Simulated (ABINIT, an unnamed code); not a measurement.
# RbPbCl3 (Pm-3m): Bethe-Salpeter spectra with ABINIT, part 2 of 2

Wanted: excitons and ε₂ of RbPbCl3 (Pm-3m), with cost.

ABINIT 10.8.3 and the unnamed code; LDA and many-body steps on it, plane waves. Known limits of the many-body steps: not at the basis limit; no spin-orbit coupling; coarse k mesh; bindings not settled in the k mesh.

So far. Step 5 (Excitons): The lowest state lies at 2.971 eV, 0.667 eV under the direct gap. Step 6 (Triplet (no exchange term)): The lowest triplet lies at 2.836 eV; without spin-orbit coupling triplets are dark, so no spectrum is read.

**7. Beyond Tamm-Dancoff**

Level of this step: Bethe-Salpeter equation on LDA with a scissors shift, plane waves, norm-conserving pseudopotentials (ABINIT).

Input file run.abi:

```
acell 3*1.0 Angstrom
rprim 
  5.723076000000 0.000000000000 0.000000000000
  0.000000000000 5.723076000000 0.000000000000
  0.000000000000 0.000000000000 5.723076000000
ntypat 3
znucl 37 82 17
natom 5
typat 1 2 3 3 3
xred 
  0.500000000000 0.500000000000 0.500000000000
  -0.000000000000 -0.000000000000 -0.000000000000
  0.500000000000 -0.000000000000 -0.000000000000
  -0.000000000000 0.500000000000 -0.000000000000
  -0.000000000000 -0.000000000000 0.500000000000
pp_dirpath "pseudos"
pseudos "Rb.upf, Pb.upf, Cl.upf"
ecut 32
ngkpt 2 2 2
nshiftk 1
shiftk 0 0 0
kptopt 1
chksymbreak 0
istwfk *1
occopt 1
irdwfk 1
optdriver 99
bs_calctype 1
mbpt_sciss 1.627 eV
bs_loband 18
nband 30
bs_exchange_term 1
bs_coulomb_term 11
bs_coupling 1
bs_algorithm 1
bs_freq_mesh 0 8 0.05 eV
zcut 0.15 eV
ecuteps 3.6
ecutwfn 16
inclvkb 2
irdscr 1
indata_prefix "in"
outdata_prefix "out"
tmpdata_prefix "tmp"
```

Launch:

```bash
$ OMP_NUM_THREADS=1 mpirun -n 4 abinit run.abi > log
```

Numbers of over 12 decimals in the logs are rounded to 6 here.

Output:

```text
.Version 10.8.3 of ABINIT. v10.8.2 released Aug 2026.

 Symmetries : space group Pm -3 m (#221); Bravais cP (primitive cubic)
[... echo of the input left out ...]
== DATASET  1 ==================================================================
-   mpi_nproc: 4, omp_nthreads: 1 (-1 if OMP is not activated)

--- !DatasetInfo
iteration_state: {dtset: 1, }
dimensions: {natom: 5, nkpt: 4, mband: 30, nsppol: 1, nspinor: 1, nspden: 1, mpw: 3912, }
cutoff_energies: {ecut:  16.0, pawecutdg:  -1.0, }
electrons: {nelect:   5.20000000E+01, charge:   0.00000000E+00, occopt:   1.00000000E+00, tsmear:   1.00000000E-02, }

 Exciton: Calculation of dielectric properties by solving the Bethe-Salpeter equation
 in frequency domain and reciprocal space on a transitions basis set.
 Based on a program developed by L. Reining, V. Olevano, F. Sottile,
 S. Albrecht, and G. Onida. Incorporated in ABINIT by M. Giantomassi.

.Using double precision arithmetic ; gwpc =  8

[... cell and pseudopotentials left out ...]
--------------------------------------------------------------------------------

 ==== K-mesh for the wavefunctions ====
 Number of points in the irreducible wedge :     4
[... list of points left out ...]
 Together with 48 symmetry operations and time-reversal symmetry
 yields     8 points in the full Brillouin Zone.

 ==== Q-mesh for the screening function ====
 Number of points in the irreducible wedge :     4
[... list of points left out ...]
 Together with 48 symmetry operations and time-reversal symmetry
 yields     8 points in the full Brillouin Zone.

 vcoul_init : cutoff-mode = AUXILIARY_FUNCTION
 q-points for optical limit:   1
     1)      0.000010    0.000020    0.000030
 setmesh: FFT mesh size selected  =    30x   30x   30
          total number of points  =        27000
[...]
q = (  1.721268  0.000000  0.000000) [r.l.u.]
 q = (  0.000000  1.721268  0.000000) [r.l.u.]
 q = (  0.000000  0.000000  1.721268) [r.l.u.]
 q = (  1.721268  0.000000  0.000000) [r.l.u.]
 q = (  0.000000  1.721268  0.000000) [r.l.u.]
 q = (  0.000000  0.000000  1.721268) [r.l.u.]
 Number of electrons calculated from density =   51.9570; Expected =   52.0000
 average of density, n =  0.041073
 r_s =    1.7980
 omega_plasma =   19.5495 [eV]

. Writing resonant excitonic Hamiltonian on file out_BSR; file size=   0.00 [Gb].
. Writing coupling excitonic Hamiltonian on file out_BSC; file size=   0.00 [Gb].
. Direct diagonalization of the full excitonic Hamiltonian, Matrix size= 576
. Using LAPACK sequential version to solve FHv = ev with H positive definite.
 First excitonic eigenvalue:    2.97 [eV].
 Last  excitonic eigenvalue:   11.18 [eV].

 GW  direct gap       3.64  0.00 [eV]
 EXC direct gap       2.97  0.00 [eV]
 EXC binding energy   0.67  0.00 [eV]

 Excitonic eigenvalues up to the GW energy gap [eV]
289 (  2.97  0.00)
290 (  2.97  0.00)
291 (  2.98  0.00)

 Macroscopic dielectric function:
 omega [eV] <KS_RPA_nlf>  <GW_RPA_nlf>  <BSE>
   0.0000   6.5053   0.0000   4.6014   0.0000   5.7956  -0.0000
   0.0500   6.5071   0.0109   4.6019   0.0024   5.7967   0.0062
   0.1000   6.5124   0.0218   4.6031   0.0049   5.7997   0.0123
[...]
0.4000   6.6226   0.0924   4.6276   0.0199   5.8617   0.0508
   0.4500   6.6550   0.1058   4.6347   0.0225   5.8797   0.0577

 Writing KS-RPA macroscopic dielectric function without local fields to file: out_RPA_NLF_MDF
 Writing GW-RPA macroscopic dielectric function without local fields to file: out_GW_NLF_MDF
 Writing EXC Macroscopic dielectric function to file: out_EXC_MDF

== END DATASET(S) ==============================================================
================================================================================

 -outvars: echo values of variables after computation  --------
           etotal      0.0000000000E+00
            nband          30
             nkpt           4
          spgroup         221
 [... the other variables as echoed above ...]

 Calculation completed.
```

This step gave:

```yaml
direct_gap_of_the_transition_levels: 3.638 eV
transitions_in_the_window: 288
lowest_state: 2.97 eV
binding_of_the_lowest_state_below_the_direct_gap: 0.6680 eV
coulomb_term_of_one_mesh_cell: 0.5333 eV
```

The binding is 1.3 times the screened Coulomb term of one mesh cell (0.53 eV), so it is not shown settled.

The lowest state lies at 2.970 eV, 0.668 eV under the direct gap.

**8. Dielectric constant by perturbation theory**

This step: unnamed code; DFT, LDA, linear response to an electric field, plane waves, PAW.

ε∞ sets how strongly the crystal screens. Perturbation theory gives it with local fields and without a sum over empty bands.

Input file input.yaml:

```yaml
crystal:
  lattice:
    - [5.723076, 0.0, 0.0]
    - [0.0, 5.723076, 0.0]
    - [0.0, 0.0, 5.723076]
  atoms:
    - { symbol: Rb, position: [0.5, 0.5, 0.5] }
    - { symbol: Pb, position: [0.0, 0.0, 0.0] }
    - { symbol: Cl, position: [0.5, 0.0, 0.0] }
    - { symbol: Cl, position: [0.0, 0.5, 0.0] }
    - { symbol: Cl, position: [0.0, 0.0, 0.5] }
kpoints:
  mp_grid: { grid: [4, 4, 4] }
hamiltonian:
  xc: lda
scf:
  occupations: { method: fixed }
dielectric: {}
```

Launch:

```bash
$ dft run input.yaml --threads 4 --pin off --max-ram 5529MiB --backend cpu --events-out ev --progress --plain --runs-dir out
```

Output:

```text
Engine: dft, x86_64-unknown-linux-gnu
Pseudopotentials: kind: paw
Pseudopotential: Rb, paw, valence charge 9, recommended cutoff 420 eV (normal), Rb.paw
Pseudopotential: Pb, paw, valence charge 14, recommended cutoff 420 eV (normal), Pb.paw
Pseudopotential: Cl, paw, valence charge 7, recommended cutoff 420 eV (normal), Cl.paw
Functional definition: SPW92
  exchange = slater_x
  correlation = pw_c
[...]
site 2:
[...]
site 3:
[...]
-0.00000   -0.00000   -0.70786
    site 4:
        -0.70786   -0.00000    0.00000
         0.00000   -0.70786    0.00000
        -0.00000    0.00000   -3.77008
  Z* charge neutrality: 2.729e-3 e pre-enforcement
  solved inside a basis spanned on kpoints, on 10×10×10 k-points, which do not settle them: ε∞ is read to err by 2.8e-2, Z* by 4.0e-2 e (field_mesh: kpoints solves on kpoints); Z* is corrected for what the basis lacks
[key lines of the parts left out:]
SCF converged after 8 iterations
Free energy (F): -17912.065408 eV
Fermi energy:    2.358883 eV
```

Wall time 19 s (4 threads); peak memory 0.88 GiB.

The field response gives a mean ε∞ of 3.78, which the model screening below takes as its input.

**9. Model screening**

This step: ABINIT 10.8.3; Bethe-Salpeter equation on LDA with a scissors shift, plane waves, norm-conserving pseudopotentials.

Edit run.abi of step 7 so:

```diff
@@ -30,8 +30,8 @@
 bs_loband 18
-nband 30
+nband 36
 bs_exchange_term 1
-bs_coulomb_term 11
-bs_coupling 1
-bs_algorithm 1
-bs_freq_mesh 0 8 0.05 eV
+bs_coulomb_term 21
+bs_coupling 0
+bs_algorithm 2
+bs_freq_mesh 0 10 0.1 eV
 zcut 0.15 eV
@@ -40,3 +40,6 @@
 inclvkb 2
-irdscr 1
+mdf_epsinf 3.78
+irdden 1
+bs_haydock_niter 300
+bs_haydock_tol -0.02 0
 indata_prefix "in"
```

Launch:

```bash
$ OMP_NUM_THREADS=1 mpirun -n 4 abinit run.abi > log
```

Output:

```text
.Version 10.8.3 of ABINIT. v10.8.2 released Aug 2026.

 Symmetries : space group Pm -3 m (#221); Bravais cP (primitive cubic)
[... echo of the input left out ...]
== DATASET  1 ==================================================================
-   mpi_nproc: 4, omp_nthreads: 1 (-1 if OMP is not activated)

--- !DatasetInfo
iteration_state: {dtset: 1, }
dimensions: {natom: 5, nkpt: 4, mband: 36, nsppol: 1, nspinor: 1, nspden: 1, mpw: 3912, }
cutoff_energies: {ecut:  16.0, pawecutdg:  -1.0, }
[...]
0.1000   6.8726   0.0220   4.9052   0.0050   6.3810   0.0141
   0.2000   6.8944   0.0444   4.9101   0.0100   6.3949   0.0283
[...]
0.8000   7.3856   0.2279   5.0131   0.0428   6.6950   0.1301
   0.9000   7.5485   0.2776   5.0436   0.0491   6.7878   0.1525

== END DATASET(S) ==============================================================
================================================================================

 -outvars: echo values of variables after computation  --------
           etotal      0.0000000000E+00
            nband          36
             nkpt           4
          spgroup         221
 [... the other variables as echoed above ...]

 Calculation completed.
```

Numbers from this step:

```yaml
direct_gap_of_the_transition_levels: 3.638 eV
transitions_in_the_window: 720
coulomb_term_of_one_mesh_cell: 0.9442 eV
```

The ε₂ has structure finer than the step of the table below, so its rows give means over 0.5 eV, whole bins alone (the curve runs from 0 to 10 eV). Peaks (eV: height): BSE 2.70: 21.3, 3.90: 17.8, 4.90: 10.8; no electron-hole interaction 3.60: 12.7, 4.80: 16.2, 6.00: 14.9, 6.40: 9.50, 8.70: 3.78; Kohn-Sham, no shift 2.00: 13.4, 3.20: 17.1, 4.40: 14.5, 4.80: 9.79, 7.10: 3.85.

Mean over the three Cartesian directions of q; broadening 0.15 eV; transition window only. Limits: finite bands, cutoff and mesh; no spin-orbit coupling; coarse k mesh; exciton not shown settled in the k mesh. Table of ε₂ by photon energy; means over each step:

```csv
photon energy (eV),BSE,no electron-hole interaction,"Kohn-Sham, no shift"
0.5,0.0756,0.0258,0.125
1.0,0.182,0.0564,0.362
1.5,0.398,0.0992,1.51
2.0,1.14,0.172,8.29
2.5,9.18,0.336,2.47
3.0,8.83,0.988,7.93
3.5,5.31,7.34,6.82
4.0,10.8,3.64,5.34
4.5,5.13,4.86,10.6
5.0,6.66,9.46,5.32
5.5,2.44,4.08,1.33
6.0,1.14,10.8,1.09
6.5,0.889,6.83,1.36
7.0,0.971,1.61,2.73
7.5,1.83,1.10,1.88
8.0,2.44,1.27,1.83
8.5,1.62,2.34,1.91
9.0,1.29,2.27,1.73
9.5,1.21,1.86,1.31
```

**10. Empty states on the mesh, 4×4×4 mesh, 43 bands**

This step: DFT, LDA, plane waves, norm-conserving pseudopotentials.

Edit run.abi of step 9 so:

```diff
@@ -18,28 +18,15 @@
 ecut 32
-ngkpt 2 2 2
+ngkpt 4 4 4
 nshiftk 1
-shiftk 0 0 0
-kptopt 1
+shiftk 0.11 0.21 0.31
+kptopt 3
 chksymbreak 0
+iscf -2
+irdden 1
 istwfk *1
-occopt 1
-irdwfk 1
-optdriver 99
-bs_calctype 1
-mbpt_sciss 1.627 eV
-bs_loband 18
-nband 36
-bs_exchange_term 1
-bs_coulomb_term 21
-bs_coupling 0
-bs_algorithm 2
-bs_freq_mesh 0 10 0.1 eV
-zcut 0.15 eV
-ecuteps 3.6
-ecutwfn 16
-inclvkb 2
-mdf_epsinf 3.78
-irdden 1
-bs_haydock_niter 300
-bs_haydock_tol -0.02 0
+nband 43
+nbdbuf 4
+tolwfr 1e-09
+nstep 60
+prtvol 0
 indata_prefix "in"
```

Output:

```text
.Version 10.8.3 of ABINIT. v10.8.2 released Aug 2026.

 Symmetries : space group Pm -3 m (#221); Bravais cP (primitive cubic)
[... echo of the input left out ...]
== DATASET  1 ==================================================================
-   mpi_nproc: 4, omp_nthreads: 1 (-1 if OMP is not activated)

--- !DatasetInfo
iteration_state: {dtset: 1, }
dimensions: {natom: 5, nkpt: 64, mband: 43, nsppol: 1, nspinor: 1, nspden: 1, mpw: 10983, }
cutoff_energies: {ecut:  32.0, pawecutdg:  -1.0, }
[...]
-0.04340   -0.04318    0.14034    0.21584    0.21654    0.23898    0.24087    0.24247
   0.24856    0.25367    0.25599    0.34085    0.34660    0.34853    0.36763    0.37218
   0.37439    0.42575    0.42839
 prteigrs : prtvol=0 or 1, do not print more k-points.

== END DATASET(S) ==============================================================
================================================================================

 -outvars: echo values of variables after computation  --------
            nband          43
             nkpt          64
          spgroup         221
 [... the other variables as echoed above ...]

 Calculation completed.
```

Numbers from this step:

```yaml
gap: 2.272 eV
k_of_the_valence_top: -0.4725, -0.4475, -0.4225
k_of_the_conduction_bottom: -0.4725, -0.4475, -0.4225
least_direct_gap: 2.272 eV
k_points_computed: 64
lowest_point_of_the_top_converged_band_above_the_valence_top: 7.931 eV
```

On this mesh the gap is 2.272 eV.

**11. Denser, shifted k mesh (4×4×4)**

This step: Bethe-Salpeter equation on LDA with a scissors shift, plane waves, norm-conserving pseudopotentials.

Edit run.abi of step 10 so:

```diff
@@ -23,10 +23,23 @@
 chksymbreak 0
-iscf -2
+istwfk *1
+occopt 1
+irdwfk 1
+optdriver 99
+bs_calctype 1
+mbpt_sciss 1.627 eV
+bs_loband 18
+nband 36
+bs_exchange_term 1
+bs_coulomb_term 21
+bs_coupling 0
+bs_algorithm 2
+bs_freq_mesh 0 10 0.1 eV
+zcut 0.15 eV
+ecuteps 3
+ecutwfn 16
+inclvkb 2
+mdf_epsinf 3.78
 irdden 1
-istwfk *1
-nband 43
-nbdbuf 4
-tolwfr 1e-09
-nstep 60
-prtvol 0
+bs_haydock_niter 300
+bs_haydock_tol -0.02 0
 indata_prefix "in"
```

Output:

```text
.Version 10.8.3 of ABINIT. v10.8.2 released Aug 2026.

 Symmetries : space group Pm -3 m (#221); Bravais cP (primitive cubic)
[... echo of the input left out ...]
== DATASET  1 ==================================================================
-   mpi_nproc: 4, omp_nthreads: 1 (-1 if OMP is not activated)

--- !DatasetInfo
iteration_state: {dtset: 1, }
dimensions: {natom: 5, nkpt: 64, mband: 36, nsppol: 1, nspinor: 1, nspden: 1, mpw: 3878, }
cutoff_energies: {ecut:  16.0, pawecutdg:  -1.0, }
[...]
0.1000   3.5328   0.0047   2.8549   0.0015   3.2969   0.0031
   0.2000   3.5375   0.0094   2.8564   0.0031   3.2999   0.0061
[...]
0.8000   3.6359   0.0422   2.8878   0.0129   3.3632   0.0263
   0.9000   3.6659   0.0491   2.8969   0.0146   3.3819   0.0302

== END DATASET(S) ==============================================================
================================================================================

 -outvars: echo values of variables after computation  --------
           etotal      0.0000000000E+00
            nband          36
             nkpt          64
          spgroup         221
 [... the other variables as echoed above ...]

 Calculation completed.
```

This step gave:

- direct gap of the transition levels: 3.899 eV
- transitions in the window: 5760
- Coulomb term of one mesh cell: 0.4721 eV

**12. The runs together**

```csv
run,mesh,transitions,broadening (eV),direct gap (eV),lowest state (eV),binding (eV),mesh cell's term (eV),tallest peak (eV),height
excitons,2×2×2,720,0.15,3.638,2.971,0.667,0.533,3.00,28.3
triplet (no exchange term),2×2×2,288,0.15,3.638,2.836,0.802,0.533,-,-
beyond Tamm-Dancoff,2×2×2,288,0.15,3.638,2.970,0.668,0.533,2.95,27.4
model screening,2×2×2,720,0.15,3.638,-,-,0.944,2.70,21.3
"denser, shifted k mesh (4×4×4)",4×4×4,5760,0.15,3.899,-,-,0.472,4.20,6.20
```

**13. Results**

```
excitons                       : lowest state 2.971 eV (not settled in the k mesh)
triplet (no exchange term)     : lowest state 2.836 eV (not settled in the k mesh)
beyond Tamm-Dancoff            : lowest state 2.970 eV (not settled in the k mesh)
model screening                : tallest peak 2.7 eV
denser, shifted k mesh (4×4×4) : tallest peak 4.2 eV
```

What this shows: On the 2×2×2 mesh the lowest exciton lies at 2.971 eV, 0.667 eV below the direct gap; one cell of the mesh carries a screened Coulomb term of 0.53 eV, so this binding is not shown settled. Triplet (no exchange term), against «excitons (2×2×2)»: the lowest state moves by −0.135 eV (keys changed: nband, bs_exchange_term and bs_freq_mesh). Triplets are dark. Beyond Tamm-Dancoff, against «excitons (2×2×2)»: the lowest state stays within 0.01 eV (keys changed: nband, bs_coupling and bs_freq_mesh). Model screening, against «excitons (2×2×2)»: the tallest peak goes from 3.00 eV to 2.70 eV (keys changed: bs_coulomb_term, bs_algorithm, irdscr, mdf_epsinf, irdden, bs_haydock_niter and bs_haydock_tol). Denser, shifted k mesh (4×4×4), against «model screening (2×2×2)»: the tallest peak goes from 2.70 eV to 4.20 eV (keys changed: ngkpt, shiftk, kptopt and ecuteps). For «beyond Tamm-Dancoff» the program prints the energy to 0.01 eV alone, so further digits and smaller shifts mean nothing. A rigid shift treats all transitions alike. In the G0W0 table the openings from the upper filled bands to the empty bands at the same k run from +1.63 to +2.26 eV (median +1.91), where the shift is +1.63 eV, so peaks stand off by such differences. Lines within a few meV of each other can be one level split by numerical noise, or distinct levels. Screening is static and electronic alone, and only transitions inside the band window count. The 2×2×2 mesh is coarse for this cell, which bears on the long-range parts of exchange and screening. Where an edge is built on 6p states of lead, bismuth or thallium, scalar-relativistic gaps usually stand too wide, by a few tenths to over one eV. The many-body steps are scalar-relativistic: spin-orbit coupling is not in them.

[Paths, hosts, dates, memory and timing lines, banners, echoed tables and standing remarks are left out of the program output.]

[Logs are printed without paths, hosts, clocks, repeated set-up lines and the standing remarks that a program may print on its own settings, such as how far it seeks lower states.]

[Runs of the session that timed out or met a known fault of the program may be left out.]

[Hosts, paths, dates, database ids (printed as entryN), source tags and the programs' standing remarks are cut or masked in the printed files.]

[G0W0 gaps are taken among the corrected bands and points alone; a level outside them can change the order at an edge.]

[Where the unnamed code stands beside ABINIT at settings called matched, ABINIT's density can come from a denser mesh and the files from another edition; pairs whose starting gaps differed by over 0.03 eV were left out, so agreement reads better than it is.]
